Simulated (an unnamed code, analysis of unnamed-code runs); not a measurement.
# A hop of Li in Li6Br3N (P2_1/c), charge −1, part 3 of 4

Aim: the barrier of one jump in Li6Br3N (P2_1/c) at charge −1: V_Li hop (2.7 Å). The model is a cell of 40 host atoms with 1 Li taken out; Li is the atom that moves.

unnamed code; plane-wave PAW DFT, PBEsol; nudged elastic band between two relaxed defect structures at fixed charge in a uniform background.

So far: The starting structure; Relaxation of the start point, charge −1; Relaxation of the end point, charge −1.

**4. Nudged elastic band, charge −1**

3 movable images are laid between the ends on straight lines. Each image feels the true force across the path and a spring force along it. The highest image is set to climb to the top of the path.

This step: plane-wave PAW DFT, PBEsol; nudged elastic band between two relaxed defect structures at fixed charge in a uniform background.

The input, qm1.neb/input.yaml:

```yaml
crystal:
  lattice:
    - [6.16672471, 6.29991558, -0.01161901]
    - [-6.16672471, 6.29991558, 0.01161901]
    - [-6.12768378, 0.0, 8.88140991]
  atoms:
    - { symbol: Li, position: [0.34851717, 0.06847519, 0.68971196] }
    - { symbol: Li, position: [0.85953215, 0.57899697, 0.70023209] }
    - { symbol: Li, position: [0.00525404, 0.80824873, 0.96045691] }
    - { symbol: Li, position: [0.54162154, 0.30152996, 0.97141848] }
    - { symbol: Li, position: [0.44781614, 0.69111045, 0.02577281] }
    - { symbol: Li, position: [0.96789582, 0.19463115, 0.02991251] }
    - { symbol: Li, position: [0.94302411, 0.74719758, 0.46659999] }
    - { symbol: Li, position: [0.07199039, 0.31529612, 0.53673704] }
    - { symbol: Li, position: [0.54925089, 0.78248112, 0.52839762] }
    - { symbol: Li, position: [0.32812051, 0.41021352, 0.06271152] }
    - { symbol: Li, position: [0.82868112, 0.92774847, 0.07561123] }
    - { symbol: Li, position: [0.32077071, 0.60477958, 0.7962413] }
    - { symbol: Li, position: [0.81603157, 0.11846834, 0.80025039] }
    - { symbol: Li, position: [0.43848904, 0.32463458, 0.51445705] }
    - { symbol: Li, position: [0.81428268, 0.92351145, 0.57615746] }
    - { symbol: Li, position: [0.1365644, 0.43659575, 0.30778565] }
    - { symbol: Li, position: [0.63043703, 0.93708544, 0.29912812] }
    - { symbol: Li, position: [0.17304295, 0.88083458, 0.20262045] }
    - { symbol: Li, position: [0.67473394, 0.38398306, 0.20518678] }
    - { symbol: Li, position: [0.16220921, 0.06817038, 0.935015] }
    - { symbol: Li, position: [0.66333774, 0.57892965, 0.93339472] }
    - { symbol: Li, position: [0.1969755, 0.09839956, 0.41306139] }
    - { symbol: Li, position: [0.68589867, 0.59475546, 0.42594124] }
    - { symbol: Br, position: [0.354784, 0.1077734, 0.24170079] }
    - { symbol: Br, position: [0.86275555, 0.61857165, 0.26529928] }
    - { symbol: Br, position: [0.1241263, 0.38513173, 0.76182276] }
    - { symbol: Br, position: [0.64278544, 0.87949949, 0.75044491] }
    - { symbol: Br, position: [0.13319449, 0.86542519, 0.77173704] }
    - { symbol: Br, position: [0.63859817, 0.38986027, 0.75462793] }
    - { symbol: Br, position: [0.37054685, 0.61853048, 0.25430124] }
    - { symbol: Br, position: [0.85223504, 0.1145688, 0.23597004] }
    - { symbol: Br, position: [-0.00137777, 0.49413925, 0.01775872] }
    - { symbol: Br, position: [0.49419561, -0.00173944, -0.00789821] }
    - { symbol: Br, position: [0.24593196, 0.76586356, 0.50308919] }
    - { symbol: Br, position: [0.74918467, 0.25353922, 0.50430301] }
    - { symbol: "N", position: [0.24039048, 0.2484261, 0.49662652] }
    - { symbol: "N", position: [0.74767374, 0.75973644, 0.50007035] }
    - { symbol: "N", position: [-0.00771488, -0.00322032, 0.00179376] }
    - { symbol: "N", position: [0.49826952, 0.49583794, 0.00140643] }
total_charge: -1
basis:
  ecutwfc: 420
  xc_grid: 2
hamiltonian:
  xc: pbesol
kpoints:
  mp_grid: { grid: [1, 1, 1], shift: [0.25, 0.25, 0.25] }
scf:
  occupations: { method: fixed }
  max_iter: 60
output:
  forces: true
neb:
  images: 3
  f_tol: 0.03
  climbing: true
  initial_path: linear
  max_iterations: 45
  order_check: false
  final_atoms:
    - { symbol: Li, position: [0.36345379, 0.06367023, 0.69996338] }
    - { symbol: Li, position: [0.85910259, 0.5757649, 0.70418458] }
    - { symbol: Li, position: [0.01377353, 0.80074804, 0.96978456] }
    - { symbol: Li, position: [0.51252369, 0.30882066, 0.96156969] }
    - { symbol: Li, position: [0.49026229, 0.68749198, 0.04637617] }
    - { symbol: Li, position: [0.97265968, 0.19539233, 0.03126415] }
    - { symbol: Li, position: [0.94198409, 0.72512219, 0.47501338] }
[... 8 lines left out ...]
    - { symbol: Li, position: [0.40120187, 0.28749408, 0.42447231] }
    - { symbol: Li, position: [0.6344292, 0.93860575, 0.30420336] }
    - { symbol: Li, position: [0.18343794, 0.88628607, 0.19498152] }
    - { symbol: Li, position: [0.67586632, 0.37725954, 0.20336238] }
    - { symbol: Li, position: [0.14343676, 0.07571088, 0.90751488] }
    - { symbol: Li, position: [0.66665941, 0.56299575, 0.93197587] }
    - { symbol: Li, position: [0.17458992, 0.1127884, 0.41191912] }
    - { symbol: Li, position: [0.67336193, 0.59729127, 0.42427653] }
    - { symbol: Br, position: [0.35860647, 0.12099186, 0.25441223] }
    - { symbol: Br, position: [0.84460587, 0.61740114, 0.26043634] }
    - { symbol: Br, position: [0.12707841, 0.39838886, 0.73624876] }
    - { symbol: Br, position: [0.63956425, 0.87178899, 0.75813363] }
    - { symbol: Br, position: [0.1322589, 0.87420486, 0.76727377] }
    - { symbol: Br, position: [0.62986546, 0.38919802, 0.75726253] }
    - { symbol: Br, position: [0.37001109, 0.61731921, 0.24380489] }
    - { symbol: Br, position: [0.86177128, 0.11410383, 0.24343514] }
    - { symbol: Br, position: [-0.00471293, 0.4971317, -0.00353107] }
    - { symbol: Br, position: [0.49159101, 0.00477107, 0.00026991] }
    - { symbol: Br, position: [0.24536232, 0.7565336, 0.49647026] }
    - { symbol: Br, position: [0.74601187, 0.24562896, 0.50400491] }
    - { symbol: "N", position: [0.25486763, 0.24465916, 0.51299001] }
    - { symbol: "N", position: [0.7454076, 0.75765573, 0.50340168] }
    - { symbol: "N", position: [-0.00710853, 1.97e-06, -0.00110464] }
    - { symbol: "N", position: [0.4982481, 0.49800862, 0.00236194] }
```

Command:

```bash
dft run input.yaml --threads 4 --pin off --max-ram 7536MiB --backend cpu --events-out ev --progress --plain --runs-dir out
```

Numbers of over 12 decimals in the logs are rounded to 6 here.

What it wrote:

```text
[...]
Warning: neb: disabling space-group detection — the band's intermediate images generally break the endpoint symmetry, so the full k-mesh is solved, and no spatial operation symmetrises the density, except that a semilocal band can use its path's symmetry [...]
[...]
parallel-image band execution: 3 concurrent image workers
NEB image 0
Crystal: 39 atoms, lattice volume = 689.186 Å³
Basis set: ecut = 420 eV, 13477 PW (Γ), exchange–correlation on 120×120×150 points (8 copies of the dense FFT grid, shifted against one another)
Bands: 126, of which v1, the nominal top of the filled ones, is band 87 counted from 1 (86 counted from 0)
Symmetry: 1 space group operations
k-points: 1
[...]
SCF iter   1: F=—  HF=-39058.812212 eV  |F-HF|=—  |Δ(HF+E_count)|=         —  Δρ=8.33e-3  dr2=6.13e-1  ethr=1.77e-3  ⟨swp⟩=6.0  Hψ=475  notcnv=0  defer=34
[...]
SCF iter   9: F=-39058.659369 eV  HF=-39058.659369 eV  |F-HF|=4.64e-8  |Δ(HF+E_count)|=   2.34e-7  Δρ=3.07e-6  dr2=8.41e-8  ethr=5.75e-11  ⟨swp⟩=4.0  Hψ=438  notcnv=0
SCF 1 converged in 9 iterations: F = -39058.659369 eV  dr2 = 8.41e-8
[...]
NSCF: frozen V_eff on 1 k-points
NEB image 4
SCF iter   1: F=—  HF=-39058.801355 eV  |F-HF|=—  |Δ(HF+E_count)|=         —  Δρ=8.45e-3  dr2=6.29e-1  ethr=1.77e-3  ⟨swp⟩=6.0  Hψ=538  notcnv=0  defer=35
[...]
SCF iter  10: F=-39058.644247 eV  HF=-39058.644247 eV  |F-HF|=6.59e-9  |Δ(HF+E_count)|=   5.71e-8  Δρ=9.01e-7  dr2=8.72e-9  ethr=5.75e-11  ⟨swp⟩=4.0  Hψ=333  notcnv=0
SCF 2 converged in 10 iterations: F = -39058.644247 eV  dr2 = 8.72e-9
[...]
NEB end point (image 0): max|allowed force component| = 2.843e-3 eV/Å (the criterion of neb.relax_end_points is 1.000e-2)
NEB end point (image 4): max|allowed force component| = 9.063e-3 eV/Å (the criterion of neb.relax_end_points is 1.000e-2)
NEB image 1
SCF iter   1: F=—  HF=-39058.067433 eV  |F-HF|=—  |Δ(HF+E_count)|=         —  Δρ=8.23e-3  dr2=5.52e-1  ethr=1.77e-3  ⟨swp⟩=6.0  Hψ=434  notcnv=0  defer=35
[...]
SCF iter  10: F=-39057.933563 eV  HF=-39057.933563 eV  |F-HF|=1.55e-8  |Δ(HF+E_count)|=   2.10e-8  Δρ=1.59e-6  dr2=2.23e-8  ethr=5.75e-11  ⟨swp⟩=2.0  Hψ=327  notcnv=0
SCF 3 converged in 10 iterations: F = -39057.933563 eV  dr2 = 2.23e-8
NEB image 2
SCF iter   1: F=—  HF=-39057.220000 eV  |F-HF|=—  |Δ(HF+E_count)|=         —  Δρ=8.42e-3  dr2=5.67e-1  ethr=1.77e-3  ⟨swp⟩=7.0  Hψ=440  notcnv=0  defer=36
[...]
SCF iter   8: F=-39057.085236 eV  HF=-39057.085236 eV  |F-HF|=4.03e-8  |Δ(HF+E_count)|=   1.13e-6  Δρ=2.73e-6  dr2=6.64e-8  ethr=5.75e-11  ⟨swp⟩=4.0  Hψ=432  notcnv=0
SCF 4 converged in 8 iterations: F = -39057.085236 eV  dr2 = 6.64e-8
NEB image 3
SCF iter   1: F=—  HF=-39058.076344 eV  |F-HF|=—  |Δ(HF+E_count)|=         —  Δρ=8.26e-3  dr2=5.53e-1  ethr=1.77e-3  ⟨swp⟩=6.0  Hψ=434  notcnv=0  defer=36
[...]
SCF iter  10: F=-39057.942503 eV  HF=-39057.942503 eV  |F-HF|=1.38e-8  |Δ(HF+E_count)|=   1.23e-8  Δρ=1.59e-6  dr2=2.20e-8  ethr=5.75e-11  ⟨swp⟩=4.0  Hψ=318  notcnv=0
SCF 5 converged in 10 iterations: F = -39057.942503 eV  dr2 = 2.20e-8
NEB iter   1: max|band force component| = 5.379e0 eV/Å  barrier→ = 1.5741 eV  barrier← = 1.5590 eV  Δτ_max = 0.1268 Å  (47 SCF iters)
NEB image 1
[...]
iter 1 solved again at ethr=1.39e-4 eV; its pass at ethr=3.10e-3 eV (dr2=2.43e-1 eV) is discarded
[...]
SCF iter   8: F=-39058.295034 eV  HF=-39058.295034 eV  |F-HF|=7.27e-9  |Δ(HF+E_count)|=   3.74e-7  Δρ=1.93e-6  dr2=3.61e-8  ethr=5.75e-11  ⟨swp⟩=5.0  Hψ=369  notcnv=0
SCF 6 converged in 8 iterations: F = -39058.295034 eV  dr2 = 3.61e-8
NEB image 2
[...]
SCF iter   8: F=-39057.792076 eV  HF=-39057.792076 eV  |F-HF|=1.73e-8  |Δ(HF+E_count)|=   6.64e-7  Δρ=2.16e-6  dr2=4.91e-8  ethr=5.75e-11  ⟨swp⟩=3.0  Hψ=431  notcnv=0
SCF 7 converged in 8 iterations: F = -39057.792076 eV  dr2 = 4.91e-8
NEB image 3
[...]
SCF iter   8: F=-39058.307440 eV  HF=-39058.307440 eV  |F-HF|=2.66e-9  |Δ(HF+E_count)|=   3.22e-7  Δρ=1.99e-6  dr2=4.34e-8  ethr=5.75e-11  ⟨swp⟩=5.0  Hψ=368  notcnv=0
SCF 8 converged in 8 iterations: F = -39058.307440 eV  dr2 = 4.34e-8
NEB iter   2: max|band force component| = 3.293e0 eV/Å  barrier→ = 0.8673 eV  barrier← = 0.8522 eV  Δτ_max = 0.1949 Å  (24 SCF iters)
NEB image 1
[...]
SCF iter   8: F=-39058.518638 eV  HF=-39058.518638 eV  |F-HF|=2.13e-8  |Δ(HF+E_count)|=   7.92e-7  Δρ=2.95e-6  dr2=9.23e-8  ethr=5.75e-11  ⟨swp⟩=3.0  Hψ=431  notcnv=0
SCF 9 converged in 8 iterations: F = -39058.518638 eV  dr2 = 9.23e-8
NEB image 2
[...]
SCF iter   8: F=-39058.318209 eV  HF=-39058.318209 eV  |F-HF|=1.24e-8  |Δ(HF+E_count)|=   9.17e-7  Δρ=2.88e-6  dr2=8.90e-8  ethr=5.75e-11  ⟨swp⟩=3.0  Hψ=431  notcnv=0
SCF 10 converged in 8 iterations: F = -39058.318209 eV  dr2 = 8.90e-8
NEB image 3
[...]
SCF iter   8: F=-39058.517868 eV  HF=-39058.517868 eV  |F-HF|=2.14e-8  |Δ(HF+E_count)|=   6.20e-7  Δρ=1.98e-6  dr2=3.99e-8  ethr=5.75e-11  ⟨swp⟩=5.0  Hψ=393  notcnv=0
SCF 11 converged in 8 iterations: F = -39058.517868 eV  dr2 = 3.99e-8
NEB iter   3: max|band force component| = 1.116e0 eV/Å  barrier→ = 0.3412 eV  barrier← = 0.3260 eV  Δτ_max = 0.1961 Å  (24 SCF iters)
[... from here on, the SCF cycles and remarks between the steps are left out ...]
NEB iter   4: max|band force component| = 2.352e-1 eV/Å  barrier→ = 0.1867 eV  barrier← = 0.1715 eV  CI = image 2  Δτ_max = 0.0764 Å  (25 SCF iters)
NEB iter   5: max|band force component| = 7.256e-2 eV/Å  barrier→ = 0.1065 eV  barrier← = 0.0914 eV  CI = image 2  Δτ_max = 0.1722 Å  (23 SCF iters)
NEB iter   6: max|band force component| = 9.029e-2 eV/Å  barrier→ = 0.0992 eV  barrier← = 0.0841 eV  CI = image 2  Δτ_max = 0.0865 Å  (23 SCF iters)
NEB iter   7: max|band force component| = 6.517e-2 eV/Å  barrier→ = 0.0948 eV  barrier← = 0.0797 eV  CI = image 2  Δτ_max = 0.0665 Å  (23 SCF iters)
NEB iter   8: max|band force component| = 4.185e-2 eV/Å  barrier→ = 0.0900 eV  barrier← = 0.0749 eV  CI = image 2  Δτ_max = 0.0822 Å  (20 SCF iters)
NEB iter   9: max|band force component| = 2.844e-2 eV/Å  barrier→ = 0.0863 eV  barrier← = 0.0711 eV  CI = image 2  Δτ_max = 0.0471 Å  (23 SCF iters)
NEB iter  10: max|band force component| = 1.862e-1 eV/Å  barrier→ = 0.0843 eV  barrier← = 0.0691 eV  CI = image 2  Δτ_max = 0.0468 Å  (7 SCF iters)
NEB iter  11: max|band force component| = 4.427e-2 eV/Å  barrier→ = 0.0835 eV  barrier← = 0.0683 eV  CI = image 2  Δτ_max = 0.0539 Å  (21 SCF iters)
NEB iter  12: max|band force component| = 6.025e-2 eV/Å  barrier→ = 0.0828 eV  barrier← = 0.0676 eV  CI = image 2  Δτ_max = 0.0269 Å  (22 SCF iters)
NEB iter  13: max|band force component| = 4.726e-2 eV/Å  barrier→ = 0.0821 eV  barrier← = 0.0670 eV  CI = image 2  Δτ_max = 0.0269 Å  (20 SCF iters)
NEB iter  14: max|band force component| = 1.883e-2 eV/Å  barrier→ = 0.0814 eV  barrier← = 0.0663 eV  CI = image 2  Δτ_max = 0.0215 Å  (21 SCF iters)
NEB iter  15: max|band force component| = 3.232e-2 eV/Å  barrier→ = 0.0809 eV  barrier← = 0.0658 eV  CI = image 2  Δτ_max = 0.0535 Å  (7 SCF iters)
NEB iter  16: max|band force component| = 1.783e-2 eV/Å  barrier→ = 0.0804 eV  barrier← = 0.0653 eV  CI = image 2  Δτ_max = 0.0162 Å  (21 SCF iters)
NEB iter  17: max|band force component| = 4.400e-2 eV/Å  barrier→ = 0.0802 eV  barrier← = 0.0651 eV  CI = image 2  Δτ_max = 0.0535 Å  (7 SCF iters)
NEB iter  18: max|band force component| = 3.214e-2 eV/Å  barrier→ = 0.0801 eV  barrier← = 0.0649 eV  CI = image 2  Δτ_max = 0.0536 Å  (21 SCF iters)
NEB iter  19: max|band force component| = 4.302e-2 eV/Å  barrier→ = 0.0800 eV  barrier← = 0.0649 eV  CI = image 2  Δτ_max = 0.0231 Å  (20 SCF iters)
NEB iter  20: max|band force component| = 3.580e-2 eV/Å  barrier→ = 0.0799 eV  barrier← = 0.0648 eV  CI = image 2  Δτ_max = 0.0268 Å  (19 SCF iters)
NEB image 1
[...]
SCF iter   6: F=-39058.627830 eV  HF=-39058.627830 eV  |F-HF|=1.67e-9  |Δ(HF+E_count)|=   5.59e-9  Δρ=1.65e-6  dr2=1.92e-8  ethr=5.75e-11  ⟨swp⟩=4.0  Hψ=333  notcnv=0
SCF 57 converged in 6 iterations: F = -39058.627830 eV  dr2 = 1.92e-8
NEB image 2
[...]
SCF iter   6: F=-39058.579499 eV  HF=-39058.579499 eV  |F-HF|=3.95e-9  |Δ(HF+E_count)|=   1.21e-8  Δρ=1.47e-6  dr2=1.95e-8  ethr=5.75e-11  ⟨swp⟩=4.0  Hψ=321  notcnv=0
SCF 58 converged in 6 iterations: F = -39058.579499 eV  dr2 = 1.95e-8
NEB image 3
[...]
SCF iter   7: F=-39058.602637 eV  HF=-39058.602637 eV  |F-HF|=1.98e-8  |Δ(HF+E_count)|=   1.42e-7  Δρ=2.24e-6  dr2=2.80e-8  ethr=5.75e-11  ⟨swp⟩=3.0  Hψ=426  notcnv=0
SCF 59 converged in 7 iterations: F = -39058.602637 eV  dr2 = 2.80e-8
NEB image 1
[...]
NEB image 3
[...]
NEB image 2
[...]
the band table was solved once a step of the walk had ended and its energy, with any forces and stress, was formed, with the checks that follow a solve (751 applications of the Hamiltonian). They found nothing against the state; [...]
NEB iter  21: max|band force component| = 9.989e-3 eV/Å  barrier→ = 0.0799 eV  barrier← = 0.0647 eV  CI = image 2  Δτ_max = 0.0000 Å  (19 SCF iters)
SCF converged after 6 iterations
Free energy (F): -39058.579499 eV
[...]
Internal energy: -39058.579499 eV  (E = F + TS)
E sigma→0 (E₀):  -39058.579499 eV
Fermi energy:    3.803729 eV
[...]
--- Forces (eV/Å), atoms counted from 1 ---
  atom   1  Li     0.00099423     0.00105433    -0.00172405
  atom   2  Li     0.00003721    -0.00011162     0.00127560
  [... 5 atoms left out ...]
  atom   8  Li     0.00161726    -0.00014550     0.00024623
  [... 1 atom left out ...]
  atom  10  Li    -0.00013057    -0.00018883    -0.00019683
  [... 3 atoms left out ...]
  atom  14  Li    -0.00127682     0.00029161     0.00130391
  [... 1 atom left out ...]
  atom  16  Li     0.00040525     0.00033271     0.00028135
  [... 5 atoms left out ...]
  atom  22  Li    -0.00112270     0.00056736    -0.00002260
  [... 1 atom left out ...]
  atom  24  Br     0.00048982     0.00015082    -0.00039439
  [... 5 atoms left out ...]
  atom  30  Br    -0.00034299     0.00005368     0.00000317
  [... 1 atom left out ...]
  atom  32  Br     0.00020416    -0.00067861    -0.00005343
  [... 3 atoms left out ...]
  atom  36  N     -0.00071440    -0.00191952    -0.00051214
  [... 3 atoms left out ...]
  max |Σ_I F_I| component: 3.15e-5 eV/Å
--- Band table (eV) ---
[...]
this run last wrote the band of iteration 21 to <dir>; this run last wrote the band within `neb.f_tol` of iteration 16 to <dir>
--- NEB band (5 images, 21 band iterations, 437 SCF iterations) ---
  forward barrier  = 0.079871 eV
  backward barrier = 0.064748 eV
  climbing image's point = of an order that was not read
  energies are F+E_penalty+E_count in eV, relative to image 0
  image     s (Å)  Δ vs image 0  max|band force component| (eV/Å)
      0    0.0000      0.000000                                 —
      1    0.9102      0.031540                          8.286e-3
  *   2    1.8204      0.079871                          2.456e-3
      3    3.1505      0.056733                          9.989e-3
      4    4.4802      0.015122                                 —
  climbing-image geometry (image 2):
  cell:  # Å, volume = 689.1857 Å³
    - [6.16672471, 6.29991558, -0.01161901]
    - [-6.16672471, 6.29991558, 0.01161901]
    - [-6.12768378, 0.0, 8.88140991]
  atoms:
    - { symbol: Li, position: [0.369446, 0.078815, 0.700023] }
    - { symbol: Li, position: [0.862527, 0.586549, 0.701387] }
    - { symbol: Li, position: [0.003404, 0.806520, 0.957785] }
    - { symbol: Li, position: [0.567335, 0.299466, 0.982026] }
    - { symbol: Li, position: [0.437258, 0.680381, 0.032403] }
    - { symbol: Li, position: [0.970231, 0.196458, 0.022559] }
    - { symbol: Li, position: [0.941336, 0.739437, 0.463172] }
    - { symbol: Li, position: [0.051860, 0.317064, 0.514761] }
    - { symbol: Li, position: [0.552307, 0.797852, 0.526054] }
    - { symbol: Li, position: [0.318606, 0.393419, 0.038610] }
    - { symbol: Li, position: [0.834464, 0.926258, 0.077615] }
    - { symbol: Li, position: [0.340299, 0.603955, 0.798890] }
    - { symbol: Li, position: [0.803162, 0.114909, 0.794376] }
    - { symbol: Li, position: [0.364623, 0.406140, 0.549076] }
    - { symbol: Li, position: [0.824916, 0.928172, 0.569763] }
    - { symbol: Li, position: [0.194426, 0.391720, 0.306730] }
    - { symbol: Li, position: [0.629662, 0.935776, 0.296367] }
    - { symbol: Li, position: [0.178655, 0.890445, 0.189931] }
    - { symbol: Li, position: [0.659510, 0.373841, 0.218301] }
    - { symbol: Li, position: [0.146080, 0.071626, 0.908320] }
    - { symbol: Li, position: [0.680914, 0.581781, 0.968696] }
    - { symbol: Li, position: [0.195813, 0.079971, 0.440758] }
    - { symbol: Li, position: [0.684211, 0.592045, 0.431032] }
    - { symbol: Br, position: [0.355120, 0.108373, 0.255391] }
    - { symbol: Br, position: [0.851519, 0.620065, 0.257801] }
    - { symbol: Br, position: [0.125490, 0.391485, 0.759786] }
    - { symbol: Br, position: [0.640644, 0.870543, 0.756973] }
    - { symbol: Br, position: [0.140793, 0.858740, 0.773095] }
    - { symbol: Br, position: [0.645879, 0.388844, 0.760191] }
    - { symbol: Br, position: [0.373215, 0.620889, 0.259662] }
    - { symbol: Br, position: [0.862278, 0.109400, 0.240091] }
    - { symbol: Br, position: [0.003876, 0.492465, 0.018380] }
    - { symbol: Br, position: [0.491667, 0.004105, -0.004338] }
    - { symbol: Br, position: [0.251815, 0.746849, 0.506161] }
    - { symbol: Br, position: [0.764262, 0.245790, 0.510418] }
    - { symbol: N, position: [0.244243, 0.248574, 0.505506] }
    - { symbol: N, position: [0.749198, 0.762074, 0.499416] }
    - { symbol: N, position: [-0.009618, -0.000736, -0.006508] }
    - { symbol: N, position: [0.501919, 0.488361, 0.008635] }
```

Wall time 3.3 min (4 threads of Arm Neoverse V2, shared host); peak memory 1.9 GiB.

Images along the path:

```
image  path (Å)  energy (eV)     Li16: x, y, z (Å)
    0     0.000       0.0000  -3.736, 3.611, 2.737
    1     0.910       0.0315  -3.619, 3.540, 2.705
    2     1.820       0.0799  -3.096, 3.693, 2.726
    3     3.150       0.0567  -2.270, 4.072, 3.251
    4     4.480       0.0151  -1.900, 4.339, 3.769
```

This step gave:

```
free energy      : -39058.5795 eV
barrier forward  : 0.07987 eV
barrier backward : 0.06475 eV
end less start   : 0.01512 eV
hop length       : 2.228 Å
```

Track of the atom that was set to move:

```
image   x (Å)  y (Å)  z (Å)  nearest neighbour  distance (Å)
    0  -3.736  3.611  2.737                  N          1.87
    1  -3.619   3.54  2.705                  N         1.876
    2  -3.096  3.693  2.726                  N         1.859
    3   -2.27  4.072  3.251                  N         1.837
    4    -1.9  4.339  3.769                  N         1.853
```

The band met its tolerance of 0.03 eV/Å after 21 iterations, with image 2 on top (the start counts as 0). Li16, which moves farthest between the ends, has 1 N at 1.87 Å nearest at the start and 1 N at 1.86 Å at the top.

(Part 3 of 4 ends here.)

[Logs are printed without paths, hosts, clocks, repeated set-up lines and the standing remarks that a program may print on its own settings, such as how far it seeks lower states.]

[Hosts, paths, dates, database ids (printed as entryN), source tags and the programs' standing remarks are cut or masked in the printed files.]
